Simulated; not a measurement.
## Lattice dynamics of CsI (Pm-3m)

Aim: the phonons of CsI (Pm-3m) at a cell relaxed beforehand at this level.

Program: an electronic-structure code. Level of theory: DFT PBEsol, scalar-relativistic, plane waves, PAW. Results are calculated unless marked as measured.

**1. The structure**

Symmetry: Pm-3m, No. 221, cubic system. Conventional cell: a = 4.507 Å, b = 4.507 Å, c = 4.507 Å, α = 90.00°, β = 90.00°, γ = 90.00°. Cs has 8 I at 3.90 Å nearest. I has 8 Cs at 3.90 Å nearest. Farther neighbours and most contacts between anions are not listed.

**2. The dispersion**

The cell comes from relaxations at this level that are not shown. Stability and thermal properties need the whole zone. Linear response on a 2×2×2 q mesh gives force constants as far as a supercell of that size would.

The input, input.yaml:

```yaml
crystal:
  lattice:
    - [4.5070982823, 0.0, 0.0]
    - [0.0, 4.5070982823, 0.0]
    - [0.0, 0.0, 4.5070982823]
  atoms:
    - { symbol: Cs, position: [0.0, 0.0, 0.0] }
    - { symbol: I, position: [0.5, 0.5, 0.5] }
kpoints:
  mp_grid: { grid: [6, 6, 6] }
hamiltonian:
  xc: pbesol
scf:
  occupations: { method: fixed }
output:
  eigenvalues: true
phonons:
  method: dfpt
  dielectric: true
  rigid_motions: translations
  raman: true
  qmesh: [2, 2, 2]
  temperatures: { t_max: 1000, t_step: 50 }
  qpath:
    path:
      - [[0.0, 0.0, 0.0], [0.0, 0.5, 0.0], [0.5, 0.5, 0.0], [0.0, 0.0, 0.0], [0.5, 0.5, 0.5], [0.0, 0.5, 0.0]]
      - [[0.5, 0.5, 0.5], [0.5, 0.5, 0.0]]
    npoints: 10
```

Started as:

```console
$ dft run input.yaml --threads 4 --pin off --max-ram 7168MiB --backend cpu --events-out ev --progress --plain --runs-dir out
```

Numbers of over 12 decimals in the logs are rounded to 6 here.

What it wrote:

```text
Engine: dft, x86_64-unknown-linux-gnu
Pseudopotentials: kind: paw
Pseudopotential: Cs, paw, valence charge 9, recommended cutoff 420 eV (normal), Cs.paw
Pseudopotential: I, paw, valence charge 17, recommended cutoff 420 eV (normal), I.paw
Functional definition: PBEsol
  exchange = pbesol_x
  correlation = pbesol_c
Crystal: 2 atoms, lattice volume = 91.557 Å³
Basis set: ecut = 420 eV, 1791 PW (Γ), exchange–correlation on 64×64×64 points (8 copies of the dense FFT grid, shifted against one another)
Bands: 17, of which v1, the nominal top of the filled ones, is band 13 counted from 1 (12 counted from 0)
Symmetry: 48 space group operations
k-points: 40 of 216 (irreducible under 8 space group operations, time reversal used)
Non-local potential: Cs, projectors of the file, l = 0: 3, l = 1: 2, l = 2: 2, l = 3: 2
Non-local potential: I, projectors of the file, l = 0: 2, l = 1: 2, l = 2: 2, l = 3: 2
PAW form: soft (Blöchl's): semilocal exchange-correlation on the pseudo side does not see the compensation charge
PAW frozen core: Cs, regenerated for the run's functional, and the local potential with it (the file was generated under x = pbe(κ = 0.804, μ = 0.219515), c = pbe(β = 0.066725))
PAW frozen core: I, regenerated for the run's functional, and the local potential with it (the file was generated under x = pbe(κ = 0.804, μ = 0.219515), c = pbe(β = 0.066725))
PAW one-centre angular grid: Cs, 194 points (default); XC on 64 Gauss nodes
PAW one-centre angular grid: I, 590 points (default); XC on 64 Gauss nodes
Initial density: superposition of atomic densities (neutral atoms: chi_scale 0, normalization atom), corrected by the library's trained network
Initial wavefunctions: pseudopotential atomic-orbital guess
Functional: x = pbesol(κ = 0.804, μ = 0.123457), c = pbesol(β = 0.046)
SCF iter   1: F=—  HF=-13021.172272 eV  |F-HF|=—  |Δ(HF+E_count)|=         —  Δρ=1.66e-3  dr2=3.14e-3  ethr=1.77e-3  ⟨swp⟩=6.0  Hψ=3215  notcnv=0  defer=69
preconditioner: auto → Resta (q_TF=auto, 2.212 Å⁻¹)  ε∞=2.8  [insulator: Δε(μ)=3.835 eV  Ē_g=10.818 eV  n_scr=18 (ndim 8)  ℏωp=14.5 eV  f_vac=0.008  ε∞_Penn≈2.8]
SCF iter   2: F=—  HF=-13021.172373 eV  |F-HF|=—  |Δ(HF+E_count)|=   1.00e-4  Δρ=9.03e-4  dr2=8.27e-4  ethr=1.21e-5  ⟨swp⟩=3.1  Hψ=1495  notcnv=0  defer=76
SCF iter   3: F=—  HF=-13021.172808 eV  |F-HF|=—  |Δ(HF+E_count)|=   4.35e-4  Δρ=1.97e-4  dr2=3.84e-5  ethr=3.18e-6  ⟨swp⟩=2.0  Hψ=1047  notcnv=0  defer=75
SCF iter   4: F=—  HF=-13021.172856 eV  |F-HF|=—  |Δ(HF+E_count)|=   4.83e-5  Δρ=2.36e-5  dr2=4.93e-7  ethr=1.48e-7  ⟨swp⟩=2.0  Hψ=990  notcnv=0  defer=75
SCF iter   5: F=—  HF=-13021.172855 eV  |F-HF|=—  |Δ(HF+E_count)|=   7.32e-7  Δρ=6.20e-6  dr2=3.67e-8  ethr=1.89e-9  ⟨swp⟩=2.0  Hψ=1200  notcnv=0  defer=67
SCF iter   6: F=—  HF=-13021.172855 eV  |F-HF|=—  |Δ(HF+E_count)|=   1.69e-8  Δρ=1.27e-6  dr2=1.90e-9  ethr=1.41e-10  ⟨swp⟩=2.0  Hψ=1200  notcnv=0  defer=67
SCF iter   7: F=-13021.172855 eV  HF=-13021.172855 eV  |F-HF|=2.55e-11  |Δ(HF+E_count)|=   1.32e-9  Δρ=1.92e-7  dr2=4.18e-11  ethr=1.00e-12  ⟨swp⟩=9.8  Hψ=5220  notcnv=0
SCF 1 converged in 7 iterations: F = -13021.172855 eV  dr2 = 4.18e-11
  greatest PAW one-centre occupation: 0.999 electrons in one spin orbital (limit 2), on the I atom at site 1 (counted from 0), in its partial waves of l = 2
DFPT response loops at Γ: preconditioner auto → none (the input reference at scf.mixing.eps_inf says where Resta's filter doesn't serve); β = 0.50; Broyden in place of MSR1
── the response to a field inside a basis, on 8×8×8 k-points: an SCF that follows is theirs, and a resumed run solves both again ──
Bands: 14, of which v1, the nominal top of the filled ones, is band 13 counted from 1 (12 counted from 0)
k-points: 20
Initial density: handed on by an earlier stage of this run
Initial wavefunctions: pseudopotential atomic-orbital guess (no wavefunctions were taken with the density)
Eigensolver: Dense (20 Hₖ)
SCF iter   1: F=—  HF=-13021.170997 eV  |F-HF|=—  |Δ(HF+E_count)|=         —  Δρ=5.31e-5  dr2=4.63e-7  ethr=1.00e-1
preconditioner: auto → Resta (q_TF=auto, 2.212 Å⁻¹)  ε∞=3.1  [insulator: Δε(μ)=4.226 eV  Ē_g=9.946 eV  n_scr=18 (ndim 8)  ℏωp=14.5 eV  f_vac=0.007  ε∞_Penn≈3.1]
SCF iter   2: F=—  HF=-13021.170998 eV  |F-HF|=—  |Δ(HF+E_count)|=   7.85e-7  Δρ=2.68e-5  dr2=1.25e-7  ethr=1.78e-9
SCF iter   3: F=—  HF=-13021.170998 eV  |F-HF|=—  |Δ(HF+E_count)|=   3.69e-7  Δρ=4.46e-6  dr2=6.41e-9  ethr=4.80e-10
SCF iter   4: F=—  HF=-13021.170998 eV  |F-HF|=—  |Δ(HF+E_count)|=   1.17e-8  Δρ=4.59e-7  dr2=3.48e-10  ethr=2.46e-11
SCF iter   5: F=-13021.170998 eV  HF=-13021.170998 eV  |F-HF|=2.18e-11  |Δ(HF+E_count)|=  2.26e-10  Δρ=1.12e-7  dr2=1.57e-11  ethr=1.34e-12
SCF 1 converged in 5 iterations: F = -13021.170998 eV  dr2 = 1.57e-11
DFPT response loops at Γ: mixed as the last ones told, above
DFPT response loops at Γ: mixed as the last ones told, above
NSCF: frozen V_eff on 20 k-points
NSCF: frozen V_eff on 128 k-points
DFPT response loops at q = (0, 0, -0.5) (fractional): preconditioner auto → Resta (q_TF=auto, 2.212 Å⁻¹)  ε∞=4.0 (no band partly filled); β = 1.00, the filter's whole step (`scf.mixing.beta` (0.50) is not read by the response loops at its default; to damp them type it under 1.00, their step now; it binds the ground state too); Broyden in place of MSR1
NSCF: frozen V_eff on 128 k-points
DFPT response loops at q = (0, -0.5, -0.5) (fractional): mixed as the last ones told, above
NSCF: frozen V_eff on 80 k-points
DFPT response loops at q = (-0.5, -0.5, -0.5) (fractional): preconditioner auto → none (the input reference at scf.mixing.eps_inf says where Resta's filter doesn't serve); β = 0.50; Broyden in place of MSR1
SCF converged after 7 iterations
Free energy (F): -13021.172855 eV
Harris-Foulkes:  -13021.172855 eV  (|F-HF|=2.55e-11)
Internal energy: -13021.172855 eV  (E = F + TS)
E sigma→0 (E₀):  -13021.172855 eV
Fermi energy:    4.228317 eV
--- Per-component energies (eV) ---
  E_band       = -427.843141
  E_kinetic    = 332.272380
  E_local      = -2405.713504  (includes V_loc(G=0)·N_el)
  E_nonlocal   = -57.073440
  E_hartree    = 1199.084381
  E_xc         = -300.492938
  E_vxc        = -255.442478  (∫ρ·V_xc dr)
  E_paw        = -9720.812733  (= ΣΔE_a)
  E_vpaw       = -440.055137  (= ΣTr[D̂ρ^β])
  E_aug_tail   = 0.000014  (compensation charges beyond the density's cutoff)
  E_ewald      = -2068.993318
  E_core_change = 0.556302  (= ΣΔE_core)
  E_smearing   = -0.000000  (= −TS)
  E_closure    = 0.000000  (closes the sum)
  Σ components = -13021.172855   (vs F -13021.172855, Δ=0.00e0)
--- Band table (eV; the first three rows and the last of 40) ---
  k-point 0: bands = [... 9 lower, -2.7445, 4.1492, 4.1492, 4.1492, 8.0736, 8.2611, 8.2611, 12.0810]
  k-point 1: bands = [... 9 lower, -2.7254, 3.6279, 4.1045, 4.1045, 8.4325, 8.6494, 8.9515, 11.9713]
  k-point 2: bands = [... 9 lower, -2.6866, 2.8565, 4.0121, 4.0121, 8.9096, 9.8646, 10.3505, 11.6081]
  k-point 39: bands = [... 9 lower, -3.0317, 2.8016, 2.8016, 2.8016, 11.4279, 11.4279, 11.4279, 12.2418]
--- Phonons (Γ-DFPT): 2 representative perturbations + reference, on 40 of 216 k-points (Σ response iterations 5) ---
  k mesh reduced under 8 symmetry operations, with k and −k counted as one. Each operation leaves every solved perturbation unchanged. A smaller set is not considered because the run solves the response to a homogeneous field
  ASR residual: 5.420e-5 → 0.000e0 eV/Å²; symmetrization residual: 4.463e-5 eV/Å²
  ASR residual per site (eV/Å²): 1.94e-5 5.42e-5
  Γ frequencies (cm⁻¹): 0.00 0.00 0.00 58.32 58.32 58.32
  ε∞ (high-frequency dielectric tensor):
        3.498227     0.000000     0.000000
        0.000000     3.498227     0.000000
        0.000000     0.000000     3.498227
  ε⁰ (static dielectric tensor: ions relaxed, cell fixed):
        7.756386     0.000000     0.000000
        0.000000     7.756386     0.000000
        0.000000     0.000000     7.756386
  ε⁰ − ε∞ (ionic part):
        4.258158     0.000000     0.000000
        0.000000     4.258158     0.000000
        0.000000     0.000000     4.258158
  softest optical mode at Γ: 58.32 cm⁻¹; the repairs (sum rule, projections) moved no ω² at Γ by more than (0.83 cm⁻¹)²
  Born effective charges Z* (e; rows j = field, columns β = displacement):
    site 0:
         1.32264    0.00000    0.00000
         0.00000    1.32264    0.00000
         0.00000    0.00000    1.32264
    site 1:
        -1.32264   -0.00000    0.00000
        -0.00000   -1.32264    0.00000
         0.00000    0.00000   -1.32264
  Z* charge neutrality: 3.311e-4 e pre-enforcement
  solved inside a basis spanned on kpoints, on 8×8×8 k-points transformed towards the longest dipole: ε∞ is read to err by 8.1e-3, Z* by 1.8e-2 e (field_mesh: kpoints solves on kpoints); Z* is corrected for what the basis lacks
  Raman tensors (in the event stream and the table raman_tensors.tsv): an entry may err by 7.4e-4 Å², one of the second-order susceptibility by 3.5e-20 pm/V (basis, points and sum rule); their sum over the sites missed zero by 6.353e-21 Å² ahead of its enforcement
  optical modes at Γ without the LO–TO term, one row a degenerate level:
      ω (cm⁻¹)  modes    IR ((D/Å)²/amu)  static Raman (Å⁴/amu)  depolarisation
         58.32      3             1.8651                 0.0000               —
  optical modes at Γ + LO–TO along q̂ = [1.0000, 0.0000, 0.0000]:
      ω (cm⁻¹)  modes    IR ((D/Å)²/amu)  static Raman (Å⁴/amu)  depolarisation
         58.32      2             1.2434                 0.0000               —
         86.84      1             0.6217                 0.0000               —
  optical modes at Γ + LO–TO along q̂ = [0.0000, 1.0000, 0.0000]:
      ω (cm⁻¹)  modes    IR ((D/Å)²/amu)  static Raman (Å⁴/amu)  depolarisation
         58.32      2             1.2434                 0.0000               —
         86.84      1             0.6217                 0.0000               —
  optical modes at Γ + LO–TO along q̂ = [0.0000, 0.0000, 1.0000]:
      ω (cm⁻¹)  modes    IR ((D/Å)²/amu)  static Raman (Å⁴/amu)  depolarisation
         58.32      2             1.2434                 0.0000               —
         86.84      1             0.6217                 0.0000               —
--- Phonons (arbitrary-q DFPT): 4 irreducible q on the 2×2×2 mesh ---
  q = [0.0000, 0.0000, 0.0000] (star 1, of the zone-centre solve; hermiticity 1.10e-4, symmetrization 5.24e-12): -0.00 0.00 0.00 58.32 58.32 58.32
  q = [0.0000, 0.0000, -0.5000] (star 3, 4 solved perturbations in 208 linear systems a pass and spin channel, the states on 64 of 216 k-point pairs; hermiticity 3.59e-9, symmetrization 2.00e-9): 38.26 38.26 43.89 43.89 67.27 68.34
  q = [0.0000, -0.5000, -0.5000] (star 3, 4 solved perturbations in 208 linear systems a pass and spin channel, the states on 64 of 216 k-point pairs; hermiticity 2.96e-5, symmetrization 1.01e-9): 35.68 40.26 40.66 40.66 66.73 66.73
  q = [-0.5000, -0.5000, -0.5000] (star 1, 2 solved perturbations on 40 of 216 k-point pairs; hermiticity 5.91e-13, symmetrization 5.66e-12): 51.86 51.86 51.86 58.63 58.63 58.63
  sum rule: each row above includes the acoustic sum rule's correction from the zone centre's row sums; it moved no ω² by more than (0.34 cm⁻¹)²
  mesh force constants: q→R imaginary residual 1.59e-17; ASR residual 5.420e-5 → 0.000e0 eV/Å²; symmetrization residual 8.882e-16 eV/Å²
  interpolated dispersion: 63 rows × 6 modes
  density of states and harmonic sums: on the 14×14×14 q-mesh, interpolated from the force constants of a 2×2×2 supercell (with the dipole–dipole term)
  largest difference from the sums on the solved wave vectors: F 1.06e-1 eV, S 1.38e-4 and C_V 3.22e-5 eV/K
  zero-point energy: 0.018384 eV/cell   skipped modes (ω ≤ 0): 3   left out of the sums: 1.82e-4 of the cell's modes: C_V's classical limit lies that fraction below 3 k_B per atom; for a crystal, a wire or a layer, F and S can be off by more, and a phonons.interpolated_qmesh denser along its periods is the remedy for the sampling
```

Wall time 1.9 min (4 threads of Intel Xeon 6975P-C (Granite Rapids), shared host); peak memory 0.93 GiB; 5 min of CPU time.

Numbers from this step:

```yaml
gap_on_the_k_mesh: 3.845 eV
volume_per_atom: 45.78 Å³
sum_rule_residual_before_enforcement: 5.42e-5 eV/Å²
miss_of_the_charge_sum_rule: 3.31e-4 e
estimated_error_of_the_dielectric_tensor: 0.008105
estimated_error_of_the_born_charges: 0.01769 e
lowest_frequency_on_the_path: 0 cm⁻¹
point_group: m-3m
highest_frequency_on_the_path_or_at_a_solved_wavevector: 86.8 cm⁻¹
mean_frequency: 49.4 cm⁻¹
debye_temperature_second_moment: 95 K
logarithmic_mean_frequency: 47.3 cm⁻¹
highest_optical_mode_at_the_zone_centre_no_lo_to_term: 58.32 cm⁻¹
lowest_optical_zone_centre_mode: 58.32 cm⁻¹
mean_high_frequency_dielectric_constant: 3.498
largest_born_charge_third_of_the_trace: 1.323 e
```

Optical modes at the zone centre, without and with the macroscopic field of the longitudinal modes; each column is sorted by frequency, so a row need not hold one and the same mode. Modes with and without the field, by row:

```
rank among optical modes  no field (cm⁻¹)  q along (1, 0, 0) (cm⁻¹)
                       1             58.3                      58.3
                       2             58.3                      58.3
                       3             58.3                      86.8
```

Born charge (rows field, columns displacement) (e), principal values of the symmetric part by kind of site:

```
atom  atoms with these values    low  middle   high   mean
 Cs1                        1   1.32    1.32   1.32   1.32
  I2                        1  -1.32   -1.32  -1.32  -1.32
```

In full for Cs1:

```
1.32 0.00 0.00
0.00 1.32 0.00
0.00 0.00 1.32
```

High-frequency dielectric tensor:

```
3.50 0.00 0.00
0.00 3.50 0.00
0.00 0.00 3.50
```

Static dielectric tensor (ions relaxed, fixed cell):

```
7.76 0.00 0.00
0.00 7.76 0.00
0.00 0.00 7.76
```

Transverse modes. Infrared lines, with heights relative to the strongest:

```
position (cm⁻¹)  label  relative intensity
             58    T1u                 100
```

Frequencies (cm⁻¹) solved at each irreducible wavevector; negative means imaginary. Frequencies by wavevector, by row:

```
q in reciprocal lattice units  star  mode 1  mode 2  mode 3  mode 4  mode 5  mode 6
                        0 0 0     1       0       0       0    58.3    58.3    58.3
                     0 0 -0.5     3    38.3    38.3    43.9    43.9    67.3    68.3
                  0 -0.5 -0.5     3    35.7    40.3    40.7    40.7    66.7    66.7
               -0.5 -0.5 -0.5     1    51.9    51.9    51.9    58.6    58.6    58.6
```

Interpolated from a 2×2×2 q mesh, with the LO-TO term (at Γ the limit along the path; where Γ stands inside the path, tables give the limit on arrival). The phonon branches at the labelled points (cm⁻¹):

```
    point  branch 1  branch 2  branch 3  branch 4  branch 5  branch 6
        Γ         0         0         0        58        58        87
  halfway        22        22        39        54        54        83
        X        38        38        44        44        67        68
  halfway        37        42        43        47        64        65
        M        36        40        41        41        67        67
  halfway        28        29        49        50        64        69
        Γ         0         0         0        58        58        87
  halfway        34        34        54        59        59        60
        R        52        52        52        59        59        59
  halfway        42        44        45        50        62        63
        X        38        38        44        44        67        68
jump to R        52        52        52        59        59        59
  halfway        45        45        45        50        64        64
        M        36        40        41        41        67        67
```

The phonon branches as a text plot (rows in cm⁻¹):

```
     85 |***                    ****
     81 |   **                 *    *
     78 |     *
     74 |                     *      **
     71 |      *             *
     67 |       ***  ******            *               ***    ***
     63 |      *   **    * ****            **     *****    ***
     60 |*                *    *******************        *
     56 | **               **  **                **        *
     52 |   ***           *   *         ***  ****  *      * *
     49 |     *    *     *   *         *   ***  *** **     * *
     45 |    * **** **    ***              *      ********  ***
     42 |         ********    *                    *****      ***
     38 |   *  *******   **          **  **            ***    ***
     34 |             *******  *        *
     31 |     *            ***
     27 |    *               *      *  *
     24 |  **                 * *    **
     20 |                      *
     16 | *                         *
     13 |  *                    ** *
      9 |**                        *
      5 |*                       *
      2 |                         *
         Γ      X      M          Γ            R        X|R     M
```

(Continued in part 2 of 2.)

[Logs are printed without paths, hosts, clocks, repeated set-up lines and the standing remarks that a program may print on its own settings, such as how far it seeks lower states.]

[Hosts, paths, dates, database ids (printed as entryN), source tags and the programs' standing remarks are cut or masked in the printed files.]
